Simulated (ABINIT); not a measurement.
**BaTe: electron–phonon self-energy of the band edges in ABINIT**

Wanted: Fan–Migdal and Debye–Waller terms at the band edges of BaTe, and their convergence with the wavevector mesh.

Main program and level: ABINIT 10.8.3; DFT LDA, scalar-relativistic, plane waves, PseudoDojo norm-conserving pseudopotentials.

This is a report of a sequence of runs, with most program output left out.

The database entry behind the starting cell differs from later determinations by our own check (about 2.5 % short), so it need not match the best structure at ambient conditions.

## (1) Starting point

Symmetry: Fm-3m, No. 225, cubic system. Conventional cell: a = 6.820 Å, b = 6.820 Å, c = 6.820 Å, α = 90.00°, β = 90.00°, γ = 90.00°. Nearest to Ba lie 6 Te at 3.41 Å. Te has 6 Ba at 3.41 Å nearest. Farther neighbours and most contacts between anions are not listed.

## (2) Relaxation

Band edges move by tens of meV for each per cent of volume, so cell and ions are relaxed before anything is read from the bands.

Contents of relax.abi:

```
# relaxation
ionmov 2
optcell 2
ecutsm 0.5
dilatmx 1.08
ntime 40
tolmxf 2.0d-06
tolvrs 1.0d-14
prtwf 0
prtden 0
chksymtnons 0

# basis, mesh and filling
ecut 41.0
ngkpt 4 4 4
nshiftk 1
shiftk 0.0 0.0 0.0
istwfk *1
occopt 1
nband 13
nstep 100
diemac 9.0
prtebands 0
prtgsr 0

# cell and atoms
acell 3*1.0 Angstrom
rprim 
    -3.41 0.0 3.41
    0.0 3.41 3.41
    -3.41 3.41 0.0
ntypat 2
znucl 56 52
natom 2
typat 1 2
xred 
    0.0 0.0 0.0
    0.5 0.5 0.5
pp_dirpath "./pseudo"
pseudos "Ba.upf, Te.upf"
```

On the command line:

```sh
$ OMP_NUM_THREADS=1 mpirun -n 4 abinit relax.abi > relax.log
```

Wall time 50 s (4 MPI ranks of Arm Neoverse V1, shared host); peak memory 0.12 GiB; 3.3 min of CPU time.

Relaxation path:

```
step  energy less that of the first step (eV)  largest force (eV/Å)  volume (Å³)
   1                                   0.0000                0.0000        79.30
   2                                  -0.0016                0.0000        79.56
   3                                  -0.0072                0.0000        81.49
   4                                  -0.0072                0.0000        81.56
   5                                  -0.0072                0.0000        81.56
```

| conventional cell, symmetrised | before | after | change |
| --- | --- | --- | --- |
| a (Å) | 6.820 | 6.884 | +0.9 % |
| b (Å) | 6.820 | 6.884 | +0.9 % |
| c (Å) | 6.820 | 6.884 | +0.9 % |
| volume (Å³/atom) | 39.65 | 40.78 | +2.8 % |

Final coordinates:

```cif
data_structure
_symmetry_space_group_name_H-M 'P 1'
_symmetry_Int_Tables_number 1
_cell_length_a 4.8678
_cell_length_b 4.8678
_cell_length_c 4.8678
_cell_angle_alpha 60.000
_cell_angle_beta 60.000
_cell_angle_gamma 60.000
_cell_volume 81.56
loop_
_atom_site_label
_atom_site_type_symbol
_atom_site_fract_x
_atom_site_fract_y
_atom_site_fract_z
_atom_site_occupancy
Ba1 Ba 0.00000 0.00000 0.00000 1
Te2 Te 0.50000 0.50000 0.50000 1
```

This step gave:

```
free energy     : -3617.2861 eV
volume per atom : 40.78 Å³
pressure        : 5.65e-6 GPa
```

The cell grew by 2.8 % in volume.

## (3) Ground state

The ground state, with its potential written out for the Sternheimer part of the self-energy.

Contents of gs.abi:

```
# ground state
tolvrs 1.0d-16
prtden 1
prtwf 1

# basis, mesh and filling
ecut 41.0
ngkpt 4 4 4
nshiftk 1
shiftk 0.0 0.0 0.0
istwfk *1
occopt 1
nband 13
nstep 100
diemac 9.0
prtebands 0
prtgsr 0

# cell and atoms
acell 3*1.0 Angstrom
rprim 
    -3.442025864 0.0 3.442025864
    0.0 3.442025864 3.442025864
    -3.442025864 3.442025864 0.0
ntypat 2
znucl 56 52
natom 2
typat 1 2
xred 
    0.0 0.0 0.0
    0.5 0.5 0.5
pp_dirpath "./pseudo"
pseudos "Ba.upf, Te.upf"

prtpot 1
```

On the command line:

```sh
$ OMP_NUM_THREADS=1 mpirun -n 4 abinit gs.abi > gs.log
```

Run time: 13 s. Hardware: 4 MPI ranks; peak memory 0.11 GiB; 51 s of CPU time.

This step gave:

| Item | Value |
| --- | --- |
| pressure | -0.008699 GPa |

The run ends at a pressure of -0.01 GPa.

## (4) Linear response on the coarse mesh

Phonons and first-order potentials on the 4×4×4 mesh, with the field response for the long-range dipole terms.

Contents of dfpt.abi:

```
ndtset 9

# common to the responses
getwfk_filepath "gso_WFK"
nqpt 1
kptopt 3
rfphon 1
rfatpol 1 2
rfdir 1 1 1
tolvrs 1.0d-08
prtpot 1
prtwf 0
prepgkk 0

# d/dk
qpt1 0.0 0.0 0.0
kptopt1 2
rfphon1 0
rfelfd1 2
iscf1 -3
tolvrs1 0.0
tolwfr1 1.0d-18
prtwf1 1
prtpot1 0

# zone centre: displacements and field
qpt2 0.0 0.0 0.0
kptopt2 2
rfelfd2 3
getddk2 1

# the other wavevectors
qpt3 0.25 0.0 0.0
qpt4 0.5 0.0 0.0
qpt5 0.25 0.25 0.0
qpt6 0.5 0.25 0.0
qpt7 -0.25 0.25 0.0
qpt8 0.5 0.5 0.0
qpt9 -0.25 0.5 0.25
getwfq_filepath3 "gso_WFK"
getwfq_filepath4 "gso_WFK"
getwfq_filepath5 "gso_WFK"
getwfq_filepath6 "gso_WFK"
getwfq_filepath7 "gso_WFK"
getwfq_filepath8 "gso_WFK"
getwfq_filepath9 "gso_WFK"

# basis, mesh and filling
ecut 41.0
ngkpt 4 4 4
nshiftk 1
shiftk 0.0 0.0 0.0
istwfk *1
occopt 1
nband 13
nstep 100
diemac 9.0
prtebands 0
prtgsr 0

# cell and atoms
acell 3*1.0 Angstrom
rprim 
    -3.442025864 0.0 3.442025864
    0.0 3.442025864 3.442025864
    -3.442025864 3.442025864 0.0
ntypat 2
znucl 56 52
natom 2
typat 1 2
xred 
    0.0 0.0 0.0
    0.5 0.5 0.5
pp_dirpath "./pseudo"
pseudos "Ba.upf, Te.upf"
```

On the command line:

```sh
$ OMP_NUM_THREADS=1 mpirun -n 4 abinit dfpt.abi > dfpt.log
```

Run time: 25 min. Hardware: 4 MPI ranks; peak memory 0.21 GiB; 1.7 h of CPU time.

ε∞:

```
7.57 0.00 0.00
0.00 7.57 0.00
0.00 0.00 7.57
```

The ε∞ is isotropic, 7.57.

## (5) Bands for the sum, k-mesh 4×4×4

The sum over wavevectors needs wavefunctions at k + q, with a few empty bands.

Contents of nscf4_23.abi:

```
# bands on the mesh of the sum
iscf -2
getden_filepath "gso_DEN"
tolwfr 1.0d-16
nbdbuf 4
prtwf 1

# basis, mesh and filling
ecut 41.0
ngkpt 4 4 4
nshiftk 1
shiftk 0.0 0.0 0.0
istwfk *1
occopt 1
nband 27
nstep 100
diemac 9.0
prtebands 0
prtgsr 0

# cell and atoms
acell 3*1.0 Angstrom
rprim 
    -3.442025864 0.0 3.442025864
    0.0 3.442025864 3.442025864
    -3.442025864 3.442025864 0.0
ntypat 2
znucl 56 52
natom 2
typat 1 2
xred 
    0.0 0.0 0.0
    0.5 0.5 0.5
pp_dirpath "./pseudo"
pseudos "Ba.upf, Te.upf"
```

On the command line:

```sh
$ OMP_NUM_THREADS=1 mpirun -n 4 abinit nscf4_23.abi > nscf4_23.log
```

It took 13 s on 4 MPI ranks; peak memory 0.09 GiB; 50 s of CPU time.

Numbers from this step:

* gap on the mesh of this run: 1.316 eV

## (6) The electron–phonon self-energy, k-mesh 4×4×4, fine mesh 4×4×4

The Fan–Migdal and Debye–Waller terms at the band edges. High empty bands enter by the Sternheimer equation, and the divergence of polar coupling at the zone centre is integrated analytically.

Contents of eph_q4.abi:

```
# electron-phonon self-energy
optdriver 7
eph_task 4
getddb_filepath "merged_DDB"
getdvdb_filepath "merged_DVDB"
getwfk_filepath "nscf4_23o_WFK"
getpot_filepath "gso_POT"
ddb_ngqpt 4 4 4
eph_ngqpt_fine 4 4 4
eph_stern 1
eph_intmeth 1
zcut 0.01 eV
tmesh 0.0 100.0 9
gw_qprange 0
symsigma 1
eph_frohl_ntheta 12
nfreqsp 241
freqspmax 2.4 eV
prtphdos 0
mixprec 1
boxcutmin 1.1
tolwfr 1.0d-14

# basis, mesh and filling
ecut 41.0
ngkpt 4 4 4
nshiftk 1
shiftk 0.0 0.0 0.0
istwfk *1
occopt 1
nband 23
nstep 100
diemac 9.0
prtebands 0
prtgsr 0

# cell and atoms
acell 3*1.0 Angstrom
rprim 
    -3.442025864 0.0 3.442025864
    0.0 3.442025864 3.442025864
    -3.442025864 3.442025864 0.0
ntypat 2
znucl 56 52
natom 2
typat 1 2
xred 
    0.0 0.0 0.0
    0.5 0.5 0.5
pp_dirpath "./pseudo"
pseudos "Ba.upf, Te.upf"
```

Contents of mrgddb.in:

```
merged_DDB
merged
8
dfpto_DS2_DDB
dfpto_DS3_DDB
dfpto_DS4_DDB
dfpto_DS5_DDB
dfpto_DS6_DDB
dfpto_DS7_DDB
dfpto_DS8_DDB
dfpto_DS9_DDB
```

Contents of mrgdv.in:

```
merged_DVDB
merged
28
dfpto_DS2_POT1
dfpto_DS2_POT4
dfpto_DS3_POT1
dfpto_DS3_POT2
dfpto_DS3_POT4
dfpto_DS3_POT5
dfpto_DS4_POT1
dfpto_DS4_POT2
dfpto_DS4_POT4
dfpto_DS4_POT5
dfpto_DS5_POT1
dfpto_DS5_POT4
dfpto_DS6_POT1
dfpto_DS6_POT2
dfpto_DS6_POT3
dfpto_DS6_POT4
dfpto_DS6_POT5
dfpto_DS6_POT6
dfpto_DS7_POT1
dfpto_DS7_POT3
dfpto_DS7_POT4
dfpto_DS7_POT6
dfpto_DS8_POT1
dfpto_DS8_POT4
dfpto_DS9_POT1
dfpto_DS9_POT2
dfpto_DS9_POT4
dfpto_DS9_POT5
```

On the command line:

```sh
$ OMP_NUM_THREADS=1 mpirun -n 4 abinit eph_q4.abi > eph_q4.log
```

It took 11 s on 4 MPI ranks; peak memory 0.12 GiB.

Bands 1 to 13 are filled; E_QP and Z are left blank where the level sits near a pole and the linearised equation fails. Self energy, by row:

```
T (K)   k1   k2  k3  band  E_KS (eV)  E_QP (eV)  E_QP - E_KS (eV)  Re Sigma(E_KS) (eV)  Im Sigma(E_KS) (eV)      Z  Fan-Migdal (eV)  Debye-Waller (eV)
    0    0    0   0    11      3.787      3.863             0.076                0.077                    0   0.98            0.008              0.069
    0    0    0   0    12      3.787      3.863             0.076                0.077                    0   0.98            0.008              0.069
    0    0    0   0    13      3.787      3.863             0.076                0.077                    0   0.98            0.008              0.069
    0    0    0   0    14      6.603      6.531            -0.072               -0.075                    0  0.964           -0.204              0.129
    0    0    0   0    15      6.603      6.531            -0.072               -0.075                    0  0.964           -0.204              0.129
    0    0    0   0    16      6.603      6.531            -0.072               -0.075                    0  0.964           -0.204              0.129
  300    0    0   0    11      3.787      3.873             0.086                0.094               -0.001  0.913           -0.365              0.459
  300    0    0   0    12      3.787      3.873             0.086                0.094               -0.001  0.913           -0.365              0.459
  300    0    0   0    13      3.787      3.873             0.086                0.094               -0.001  0.913           -0.365              0.459
  300    0    0   0    14      6.603      6.532            -0.071               -0.085               -0.002  0.841           -0.937              0.852
  300    0    0   0    15      6.603      6.532            -0.071               -0.085               -0.002  0.841           -0.937              0.852
  300    0    0   0    16      6.603      6.532            -0.071               -0.085               -0.002  0.841           -0.937              0.852
  600    0    0   0    11      3.787      3.883             0.097                0.115               -0.002  0.841           -0.797              0.911
  600    0    0   0    12      3.787      3.883             0.097                0.115               -0.002  0.841           -0.797              0.911
  600    0    0   0    13      3.787      3.883             0.097                0.115               -0.002  0.841           -0.797              0.911
  600    0    0   0    14      6.603      6.532            -0.071               -0.097               -0.004  0.728            -1.79              1.693
  600    0    0   0    15      6.603      6.532            -0.071               -0.097               -0.004  0.728            -1.79              1.693
  600    0    0   0    16      6.603      6.532            -0.071               -0.097               -0.004  0.728            -1.79              1.693
    0  0.5  0.5   0    12      3.413      3.473              0.06                0.071               -0.002  0.846           -0.007              0.078
    0  0.5  0.5   0    13      3.413      3.473              0.06                0.071               -0.002  0.846           -0.007              0.078
    0  0.5  0.5   0    14      5.103      5.034            -0.069                -0.07                    0  0.988           -0.185              0.115
  300  0.5  0.5   0    12      3.413      3.455             0.042                 0.07               -0.007  0.608            -0.45               0.52
  300  0.5  0.5   0    13      3.413      3.455             0.042                 0.07               -0.007  0.608            -0.45               0.52
  300  0.5  0.5   0    14      5.103      5.056            -0.047                -0.05               -0.001  0.936           -0.808              0.758
  600  0.5  0.5   0    12      3.413          -                 -                0.068               -0.013      -           -0.964              1.032
  600  0.5  0.5   0    13      3.413          -                 -                0.068               -0.013      -           -0.964              1.032
  600  0.5  0.5   0    14      5.103      5.079            -0.024               -0.028               -0.001  0.881           -1.534              1.506
```

Non-adiabatic Allen-Heine-Cardona theory, fixed cell. The shift of the fundamental gap, on the mass shell by temperature:

```
temperature (K)  shift of the fundamental gap, on the mass shell (meV)
              0                                                   -147
            100                                                   -146
            200                                                   -145
            300                                                   -144
            400                                                   -144
            500                                                   -143
            600                                                   -143
            700                                                   -142
            800                                                   -142
```

## (7) Self-energy, k-mesh 8×8×8, fine mesh 8×8×8

A denser mesh for the sum, with the potentials interpolated from the coarse one.

eph_q8.abi, as its differences from eph_q4.abi of step 6:

```diff
@@ -5,6 +5,6 @@
 getdvdb_filepath "merged_DVDB"
-getwfk_filepath "nscf4_23o_WFK"
+getwfk_filepath "nscf8_23o_WFK"
 getpot_filepath "gso_POT"
 ddb_ngqpt 4 4 4
-eph_ngqpt_fine 4 4 4
+eph_ngqpt_fine 8 8 8
 eph_stern 1
@@ -25,3 +25,3 @@
 ecut 41.0
-ngkpt 4 4 4
+ngkpt 8 8 8
 nshiftk 1
```

On the command line:

```sh
$ OMP_NUM_THREADS=1 mpirun -n 4 abinit eph_q8.abi > eph_q8.log
```

It took 36 s on 4 MPI ranks; peak memory 0.19 GiB; 2.4 min of CPU time.

Bands 1 to 13 are filled; E_QP and Z are left blank where the level sits near a pole and the linearised equation fails. Self energy, by row:

| T (K) | k1 | k2 | k3 | band | E_KS (eV) | E_QP (eV) | E_QP - E_KS (eV) | Re Sigma(E_KS) (eV) | Im Sigma(E_KS) (eV) | Z | Fan-Migdal (eV) | Debye-Waller (eV) |
| --- | --- | --- | --- | --- | --- | --- | --- | --- | --- | --- | --- | --- |
| 0 | 0 | 0 | 0 | 11 | 3.787 | 3.83 | 0.043 | 0.045 | 0 | 0.964 | -0.026 | 0.071 |
| 0 | 0 | 0 | 0 | 12 | 3.787 | 3.83 | 0.043 | 0.045 | 0 | 0.964 | -0.026 | 0.071 |
| 0 | 0 | 0 | 0 | 13 | 3.787 | 3.83 | 0.043 | 0.045 | 0 | 0.964 | -0.026 | 0.071 |
| 0 | 0 | 0 | 0 | 14 | 6.603 | 6.57 | -0.033 | -0.044 | -0.004 | 0.745 | -0.176 | 0.132 |
| 0 | 0 | 0 | 0 | 15 | 6.603 | 6.57 | -0.033 | -0.044 | -0.004 | 0.745 | -0.176 | 0.132 |
| 0 | 0 | 0 | 0 | 16 | 6.603 | 6.57 | -0.033 | -0.044 | -0.004 | 0.745 | -0.176 | 0.132 |
| 300 | 0 | 0 | 0 | 11 | 3.787 | 3.848 | 0.061 | 0.071 | -0.002 | 0.861 | -0.42 | 0.491 |
| 300 | 0 | 0 | 0 | 12 | 3.787 | 3.848 | 0.061 | 0.071 | -0.002 | 0.861 | -0.42 | 0.491 |
| 300 | 0 | 0 | 0 | 13 | 3.787 | 3.848 | 0.061 | 0.071 | -0.002 | 0.861 | -0.42 | 0.491 |
| 300 | 0 | 0 | 0 | 14 | 6.603 | 6.544 | -0.059 | -0.083 | -0.036 | 0.708 | -0.995 | 0.911 |
| 300 | 0 | 0 | 0 | 15 | 6.603 | 6.544 | -0.059 | -0.083 | -0.036 | 0.708 | -0.995 | 0.911 |
| 300 | 0 | 0 | 0 | 16 | 6.603 | 6.544 | -0.059 | -0.083 | -0.036 | 0.708 | -0.995 | 0.911 |
| 600 | 0 | 0 | 0 | 11 | 3.787 | 3.866 | 0.079 | 0.104 | -0.003 | 0.756 | -0.871 | 0.975 |
| 600 | 0 | 0 | 0 | 12 | 3.787 | 3.866 | 0.079 | 0.104 | -0.003 | 0.756 | -0.871 | 0.975 |
| 600 | 0 | 0 | 0 | 13 | 3.787 | 3.866 | 0.079 | 0.104 | -0.003 | 0.756 | -0.871 | 0.975 |
| 600 | 0 | 0 | 0 | 14 | 6.603 | 6.501 | -0.102 | -0.132 | -0.078 | 0.773 | -1.943 | 1.811 |
| 600 | 0 | 0 | 0 | 15 | 6.603 | 6.501 | -0.102 | -0.132 | -0.078 | 0.773 | -1.943 | 1.811 |
| 600 | 0 | 0 | 0 | 16 | 6.603 | 6.501 | -0.102 | -0.132 | -0.078 | 0.773 | -1.943 | 1.811 |
| 0 | 0.5 | 0.5 | 0 | 12 | 3.413 | 3.454 | 0.042 | 0.051 | -0.004 | 0.813 | -0.029 | 0.08 |
| 0 | 0.5 | 0.5 | 0 | 13 | 3.413 | 3.454 | 0.042 | 0.051 | -0.004 | 0.813 | -0.029 | 0.08 |
| 0 | 0.5 | 0.5 | 0 | 14 | 5.103 | 5.067 | -0.036 | -0.037 | 0 | 0.979 | -0.154 | 0.117 |
| 300 | 0.5 | 0.5 | 0 | 12 | 3.413 | 3.462 | 0.049 | 0.084 | -0.018 | 0.587 | -0.472 | 0.556 |
| 300 | 0.5 | 0.5 | 0 | 13 | 3.413 | 3.462 | 0.049 | 0.084 | -0.018 | 0.587 | -0.472 | 0.556 |
| 300 | 0.5 | 0.5 | 0 | 14 | 5.103 | 5.079 | -0.024 | -0.026 | -0.001 | 0.906 | -0.836 | 0.81 |
| 600 | 0.5 | 0.5 | 0 | 12 | 3.413 | - | - | 0.127 | -0.036 | - | -0.979 | 1.106 |
| 600 | 0.5 | 0.5 | 0 | 13 | 3.413 | - | - | 0.127 | -0.036 | - | -0.979 | 1.106 |
| 600 | 0.5 | 0.5 | 0 | 14 | 5.103 | 5.09 | -0.013 | -0.016 | -0.002 | 0.83 | -1.626 | 1.611 |

Non-adiabatic Allen-Heine-Cardona theory, fixed cell. Table of shift of the fundamental gap, on the mass shell by temperature:

```
temperature (K)  shift of the fundamental gap, on the mass shell (meV)
              0                                                    -82
            100                                                    -83
            200                                                    -90
            300                                                    -97
            400                                                   -105
            500                                                   -112
            600                                                   -120
            700                                                   -127
            800                                                   -136
```

On the mass shell the zero-point shift moves by +65 meV from the mesh before.

## (8) Self-energy, k-mesh 16×16×16, fine mesh 16×16×16

eph_q16.abi, as its differences from eph_q8.abi of step 7:

```diff
@@ -5,6 +5,6 @@
 getdvdb_filepath "merged_DVDB"
-getwfk_filepath "nscf8_23o_WFK"
+getwfk_filepath "nscf16_23o_WFK"
 getpot_filepath "gso_POT"
 ddb_ngqpt 4 4 4
-eph_ngqpt_fine 8 8 8
+eph_ngqpt_fine 16 16 16
 eph_stern 1
@@ -25,3 +25,3 @@
 ecut 41.0
-ngkpt 8 8 8
+ngkpt 16 16 16
 nshiftk 1
```

On the command line:

```sh
$ OMP_NUM_THREADS=1 mpirun -n 4 abinit eph_q16.abi > eph_q16.log
```

It took 2.7 min on 4 MPI ranks; peak memory 0.47 GiB.

Bands 1 to 13 are filled; E_QP and Z are left blank where the level sits near a pole and the linearised equation fails. Self energy, by row:

| T (K) | k1 | k2 | k3 | band | E_KS (eV) | E_QP (eV) | E_QP - E_KS (eV) | Re Sigma(E_KS) (eV) | Im Sigma(E_KS) (eV) | Z | Fan-Migdal (eV) | Debye-Waller (eV) |
| --- | --- | --- | --- | --- | --- | --- | --- | --- | --- | --- | --- | --- |
| 0 | 0 | 0 | 0 | 11 | 3.787 | 3.815 | 0.028 | 0.031 | -0.001 | 0.914 | -0.04 | 0.071 |
| 0 | 0 | 0 | 0 | 12 | 3.787 | 3.815 | 0.028 | 0.031 | -0.001 | 0.914 | -0.04 | 0.071 |
| 0 | 0 | 0 | 0 | 13 | 3.787 | 3.815 | 0.028 | 0.031 | -0.001 | 0.914 | -0.04 | 0.071 |
| 0 | 0 | 0 | 0 | 14 | 6.603 | 6.575 | -0.029 | -0.032 | -0.01 | 0.906 | -0.164 | 0.133 |
| 0 | 0 | 0 | 0 | 15 | 6.603 | 6.575 | -0.029 | -0.032 | -0.01 | 0.906 | -0.164 | 0.133 |
| 0 | 0 | 0 | 0 | 16 | 6.603 | 6.575 | -0.029 | -0.032 | -0.01 | 0.906 | -0.164 | 0.133 |
| 300 | 0 | 0 | 0 | 11 | 3.787 | 3.835 | 0.048 | 0.07 | -0.005 | 0.679 | -0.439 | 0.51 |
| 300 | 0 | 0 | 0 | 12 | 3.787 | 3.835 | 0.048 | 0.07 | -0.005 | 0.679 | -0.439 | 0.51 |
| 300 | 0 | 0 | 0 | 13 | 3.787 | 3.835 | 0.048 | 0.07 | -0.005 | 0.679 | -0.439 | 0.51 |
| 300 | 0 | 0 | 0 | 14 | 6.603 | 6.538 | -0.065 | -0.068 | -0.056 | 0.966 | -1.014 | 0.947 |
| 300 | 0 | 0 | 0 | 15 | 6.603 | 6.538 | -0.065 | -0.068 | -0.056 | 0.966 | -1.014 | 0.947 |
| 300 | 0 | 0 | 0 | 16 | 6.603 | 6.538 | -0.065 | -0.068 | -0.056 | 0.966 | -1.014 | 0.947 |
| 600 | 0 | 0 | 0 | 11 | 3.787 | 3.849 | 0.062 | 0.123 | -0.011 | 0.504 | -0.891 | 1.013 |
| 600 | 0 | 0 | 0 | 12 | 3.787 | 3.849 | 0.062 | 0.123 | -0.011 | 0.504 | -0.891 | 1.013 |
| 600 | 0 | 0 | 0 | 13 | 3.787 | 3.849 | 0.062 | 0.123 | -0.011 | 0.504 | -0.891 | 1.013 |
| 600 | 0 | 0 | 0 | 14 | 6.603 | - | - | -0.114 | -0.115 | - | -1.995 | 1.882 |
| 600 | 0 | 0 | 0 | 15 | 6.603 | - | - | -0.114 | -0.115 | - | -1.995 | 1.882 |
| 600 | 0 | 0 | 0 | 16 | 6.603 | - | - | -0.114 | -0.115 | - | -1.995 | 1.882 |
| 0 | 0.5 | 0.5 | 0 | 12 | 3.413 | 3.443 | 0.03 | 0.038 | -0.006 | 0.811 | -0.043 | 0.081 |
| 0 | 0.5 | 0.5 | 0 | 13 | 3.413 | 3.443 | 0.03 | 0.038 | -0.006 | 0.811 | -0.043 | 0.081 |
| 0 | 0.5 | 0.5 | 0 | 14 | 5.103 | 5.082 | -0.021 | -0.022 | -0.001 | 0.946 | -0.141 | 0.118 |
| 300 | 0.5 | 0.5 | 0 | 12 | 3.413 | 3.462 | 0.049 | 0.089 | -0.028 | 0.551 | -0.489 | 0.578 |
| 300 | 0.5 | 0.5 | 0 | 13 | 3.413 | 3.462 | 0.049 | 0.089 | -0.028 | 0.551 | -0.489 | 0.578 |
| 300 | 0.5 | 0.5 | 0 | 14 | 5.103 | 5.086 | -0.017 | -0.022 | -0.003 | 0.778 | -0.864 | 0.842 |
| 600 | 0.5 | 0.5 | 0 | 12 | 3.413 | - | - | 0.158 | -0.056 | - | -0.992 | 1.15 |
| 600 | 0.5 | 0.5 | 0 | 13 | 3.413 | - | - | 0.158 | -0.056 | - | -0.992 | 1.15 |
| 600 | 0.5 | 0.5 | 0 | 14 | 5.103 | 5.087 | -0.016 | -0.025 | -0.007 | 0.629 | -1.699 | 1.673 |

Non-adiabatic Allen-Heine-Cardona theory, fixed cell. Shift of the fundamental gap, on the mass shell against temperature:

```
temperature (K)  shift of the fundamental gap, on the mass shell (meV)
              0                                                    -53
            100                                                    -59
            200                                                    -75
            300                                                    -92
            400                                                   -111
            500                                                   -129
            600                                                   -148
            700                                                   -167
            800                                                   -186
```

On the mass shell the zero-point shift moves by +29 meV from the mesh before.

[end of part 1 of 2]

[Launcher and loader lines and one remark on files are left out of these logs.]

[Logs are printed without paths, hosts, clocks, repeated set-up lines and the standing remarks that a program may print on its own settings, such as how far it seeks lower states.]

[Hosts, paths, dates, database ids (printed as entryN), source tags and the programs' standing remarks are cut or masked in the printed files.]
